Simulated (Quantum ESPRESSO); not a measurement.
**H (Cmce): converging a phonon run**

Which settings are enough for the phonons of H (Cmce)?

Main program and level: Quantum ESPRESSO 7.5; DFT LDA, scalar-relativistic, plane waves, PseudoDojo norm-conserving pseudopotentials.

## Step 1: Set-up

Symmetry: Cmce, No. 64, orthorhombic system. The conventional cell has a = 5.247 Å, b = 5.134 Å, c = 4.142 Å, α = 90.00°, β = 90.00°, γ = 90.00°. Nearest to H lie 1 H at 0.74 Å.

## Step 2: A probe with smearing

A cheap run with smearing and empty bands tells whether the crystal has a gap, which decides between fixed occupations and smearing later on.

probe.in reads:

```
 &control
    calculation='scf',
    prefix='x',
    outdir='./tmp',
    pseudo_dir='./pseudo',
    tprnfor=.true.,
    tstress=.true.,
    verbosity='high',
 /
 &system
    ibrav=0,
    nat=4,
    ntyp=1,
    ecutwfc=62.0,
    occupations='smearing',
    smearing='gaussian',
    degauss=0.01,
 /
 &electrons
    conv_thr=1.0d-07,
    mixing_beta=0.7,
    electron_maxstep=100,
 /
ATOMIC_SPECIES
 H       1.0080  H.upf
CELL_PARAMETERS angstrom
     2.623481380   -2.566904820    0.000000000
     2.623481380    2.566904820    0.000000000
     0.000000000    0.000000000    4.141818000
ATOMIC_POSITIONS crystal
 H      0.953295630   0.046704370   0.068508890
 H      0.453295630   0.546704370   0.431491110
 H      0.546704370   0.453295630   0.568508890
 H      0.046704370   0.953295630   0.931491110
K_POINTS automatic
 6 6 4 0 0 0
```

Launch:

```console
OMP_NUM_THREADS=1 mpirun -n 4 pw.x -nk 4 -in probe.in > probe.out
```

The program printed:

```text
[banners, grids, parts of the stress and lines that vanish by symmetry left out]
Program PWSCF v.7.5
     Message from routine setup:
     using ibrav=0 with symmetry is DISCOURAGED, use correct ibrav instead
[...]
kinetic-energy cutoff     =      62.0000  Ry
     charge density cutoff     =     248.0000  Ry
     scf convergence threshold =      1.0E-07
[...]
Exchange-correlation= SLA  PW   NOGX NOGC
                           (   1   4   0   0   0   0   0)
[...]
8 Sym. Ops., with inversion, found ( 4 have fractional translation)
[...]
(     0          1          0      )
                  (     0          0          1      )
[...]
( -0.0000000  1.0000000  0.0000000 )
                  (  0.0000000  0.0000000  1.0000000 )
[...]
(     0         -1          0      )       ( -0.5000000 )
[...]
(     0          0          1      )
[...]
(  0.0000000  1.0000000  0.0000000 )
                  (  0.0000000  0.0000000  1.0000000 )
[...]
number of k points=    39  Gaussian smearing, width (Ry)=  0.0100
[...]
End of self-consistent calculation
[...]
the Fermi energy is    -1.5830 ev
!    total energy              =      -4.55790718 Ry
[...]
convergence has been achieved in   5 iterations
[...]
atom    1 type  1   force =    -0.00000000    0.02197235    0.02599413
     atom    2 type  1   force =    -0.00000000    0.02197235   -0.02599413
     atom    3 type  1   force =     0.00000000   -0.02197235    0.02599413
     atom    4 type  1   force =     0.00000000   -0.02197235   -0.02599413
[...]
Total force =     0.068073     Total SCF correction =     0.000002
[...]
total   stress  (Ry/bohr**3)                   (kbar)     P=        5.39
[...]
XML data file, charge density, pseudopotentials, collected wavefunctions

   JOB DONE.
```

Elapsed: 3.8 s, on 4 MPI ranks of Arm Neoverse N1, shared host; 14 s of CPU time.

Numbers from this step:

```yaml
volume_per_atom: 13.95 Å³
pressure: 0.5393 GPa
gap_on_the_k_mesh: 8.700 eV
```

A gap of 8.7 eV opens on this mesh, so the crystal is taken as an insulator; the start stands at 0.54 GPa.

## Step 3: Relaxation

The harmonic expansion starts where the forces on the atoms vanish, and stress shifts the frequencies, so cell and atoms are relaxed with tight thresholds.

relax.in reads:

```
 &control
    calculation='vc-relax',
    prefix='x',
    outdir='./tmp',
    pseudo_dir='./pseudo',
    tprnfor=.true.,
    tstress=.true.,
    forc_conv_thr=2.0d-05,
    etot_conv_thr=1.0d-07,
    nstep=40,
 /
 &system
    ibrav=0,
    nat=4,
    ntyp=1,
    ecutwfc=62.0,
    occupations='fixed',
    nbnd=4,
 /
 &electrons
    conv_thr=1.0d-11,
    mixing_beta=0.7,
    electron_maxstep=100,
 /
 &ions
 /
 &cell
    press_conv_thr=0.1,
 /
ATOMIC_SPECIES
 H       1.0080  H.upf
CELL_PARAMETERS angstrom
     2.623481380   -2.566904820    0.000000000
     2.623481380    2.566904820    0.000000000
     0.000000000    0.000000000    4.141818000
ATOMIC_POSITIONS crystal
 H      0.953295630   0.046704370   0.068508890
 H      0.453295630   0.546704370   0.431491110
 H      0.546704370   0.453295630   0.568508890
 H      0.046704370   0.953295630   0.931491110
K_POINTS automatic
 6 6 6 0 0 0
```

Launch:

```console
OMP_NUM_THREADS=1 mpirun -n 4 pw.x -nk 4 -in relax.in > relax.out
```

The program printed:

```text
[banners, grids, parts of the stress and lines that vanish by symmetry left out]
[banner, memory and clock lines left out]
Program PWSCF v.7.5

[...]
kinetic-energy cutoff     =      62.0000  Ry
     charge density cutoff     =     248.0000  Ry
     scf convergence threshold =      1.0E-11
[...]
energy convergence thresh.=      1.0E-07
     force convergence thresh. =      2.0E-05
     press convergence thresh. =      1.0E-01
     Exchange-correlation= SLA  PW   NOGX NOGC
                           (   1   4   0   0   0   0   0)
[...]
8 Sym. Ops., with inversion, found ( 4 have fractional translation)
[...]
number of k points=    52
[...]
End of self-consistent calculation
[...]
highest occupied, lowest unoccupied level (ev):    -8.2840    0.4164
!    total energy              =      -4.55790644 Ry
[...]
convergence has been achieved in   7 iterations
[...]
atom    1 type  1   force =     0.00000000    0.02197770    0.02600055
     atom    2 type  1   force =    -0.00000000    0.02197770   -0.02600055
     atom    3 type  1   force =     0.00000000   -0.02197770    0.02600055
     atom    4 type  1   force =     0.00000000   -0.02197770   -0.02600055
     Total force =     0.068090     Total SCF correction =     0.000001
[...]
total   stress  (Ry/bohr**3)                   (kbar)     P=        5.39
[...]
number of bfgs steps    =   0
[...]
CELL_PARAMETERS (angstrom)
[...]
ATOMIC_POSITIONS (crystal)
H                0.9510302371        0.0489697629        0.0718308363
H                0.4510302371        0.5489697629        0.4281691637
H                0.5489697629        0.4510302371        0.5718308363
H                0.0489697629        0.9510302371        0.9281691637
[...]
New effective cutoffs (rho, wfc):  248.20   62.13
[...]
End of self-consistent calculation
[...]
highest occupied, lowest unoccupied level (ev):    -8.0503    0.2841
!    total energy              =      -4.55915315 Ry
[...]
convergence has been achieved in   6 iterations
[...]
atom    1 type  1   force =     0.00000000   -0.00897567   -0.01064908
     atom    2 type  1   force =     0.00000000   -0.00897567    0.01064908
     atom    3 type  1   force =    -0.00000000    0.00897567   -0.01064908
     atom    4 type  1   force =     0.00000000    0.00897567    0.01064908
     Total force =     0.027854     Total SCF correction =     0.000000
[...]
atom    1 type  1   force =     0.00000000   -0.00065942   -0.00094208
     atom    2 type  1   force =     0.00000000   -0.00065942    0.00094208
[...]
Total force =     0.002300     Total SCF correction =     0.000000
[...]
total   stress  (Ry/bohr**3)                   (kbar)     P=       -0.99
[...]
number of bfgs steps    =  35
[...]
highest occupied, lowest unoccupied level (ev):    -6.2471    1.1544
!    total energy              =      -4.56781853 Ry
[...]
convergence has been achieved in   4 iterations
[...]
Total force =     0.002256     Total SCF correction =     0.000000
[...]
total   stress  (Ry/bohr**3)                   (kbar)     P=       -0.96
[...]
number of bfgs steps    =  36
[...]
highest occupied, lowest unoccupied level (ev):    -6.2936    1.1696
!    total energy              =      -4.56783059 Ry
[...]
convergence has been achieved in   4 iterations
[...]
Total force =     0.000615     Total SCF correction =     0.000000
[...]
total   stress  (Ry/bohr**3)                   (kbar)     P=        0.17
[...]
number of bfgs steps    =  37
[...]
End of self-consistent calculation
[...]
highest occupied, lowest unoccupied level (ev):    -6.2934    1.1717
!    total energy              =      -4.56783112 Ry
[...]
convergence has been achieved in   5 iterations
[...]
Total force =     0.000533     Total SCF correction =     0.000000
[...]
total   stress  (Ry/bohr**3)                   (kbar)     P=       -0.15
[...]
number of bfgs steps    =  38
[...]
CELL_PARAMETERS (angstrom)
[...]
ATOMIC_POSITIONS (crystal)
[...]
New effective cutoffs (rho, wfc):  433.49  108.37
[...]
End of self-consistent calculation
[...]
highest occupied, lowest unoccupied level (ev):    -6.2973    1.1712
!    total energy              =      -4.56783139 Ry
[...]
convergence has been achieved in   5 iterations
[...]
atom    3 type  1   force =     0.00000000   -0.00002003   -0.00000200
     atom    4 type  1   force =     0.00000000   -0.00002003    0.00000200
     Total force =     0.000040     Total SCF correction =     0.000000
[...]
total   stress  (Ry/bohr**3)                   (kbar)     P=        0.01
[...]
number of bfgs steps    =  39
[...]
End of BFGS Geometry Optimization
[...]
CELL_PARAMETERS (angstrom)
[...]
ATOMIC_POSITIONS (crystal)
[...]
H                0.5706164136        0.4293835864        0.5695647476
H                0.0706164136        0.9293835864        0.9304352524
[...]
New effective cutoffs (rho, wfc):  433.28  108.32

     XML data file, charge density, pseudopotentials, collected wavefunctions
```

It took 90 s on 4 MPI ranks.

The run stopped without converging: the relaxation ran out of steps.

## Step 4: Summary of results

```json
{
 "last step": "not converged: the relaxation ran out of steps"
}
```

What this shows: The chain ended before any phonons were found, so nothing is said of the vibrations.

[Host names and launcher messages were left out of these logs when they were recorded.]

[Logs are printed without paths, hosts, clocks, repeated set-up lines and the standing remarks that a program may print on its own settings, such as how far it seeks lower states.]

[Hosts, paths, dates, database ids (printed as entryN), source tags and the programs' standing remarks are cut or masked in the printed files.]
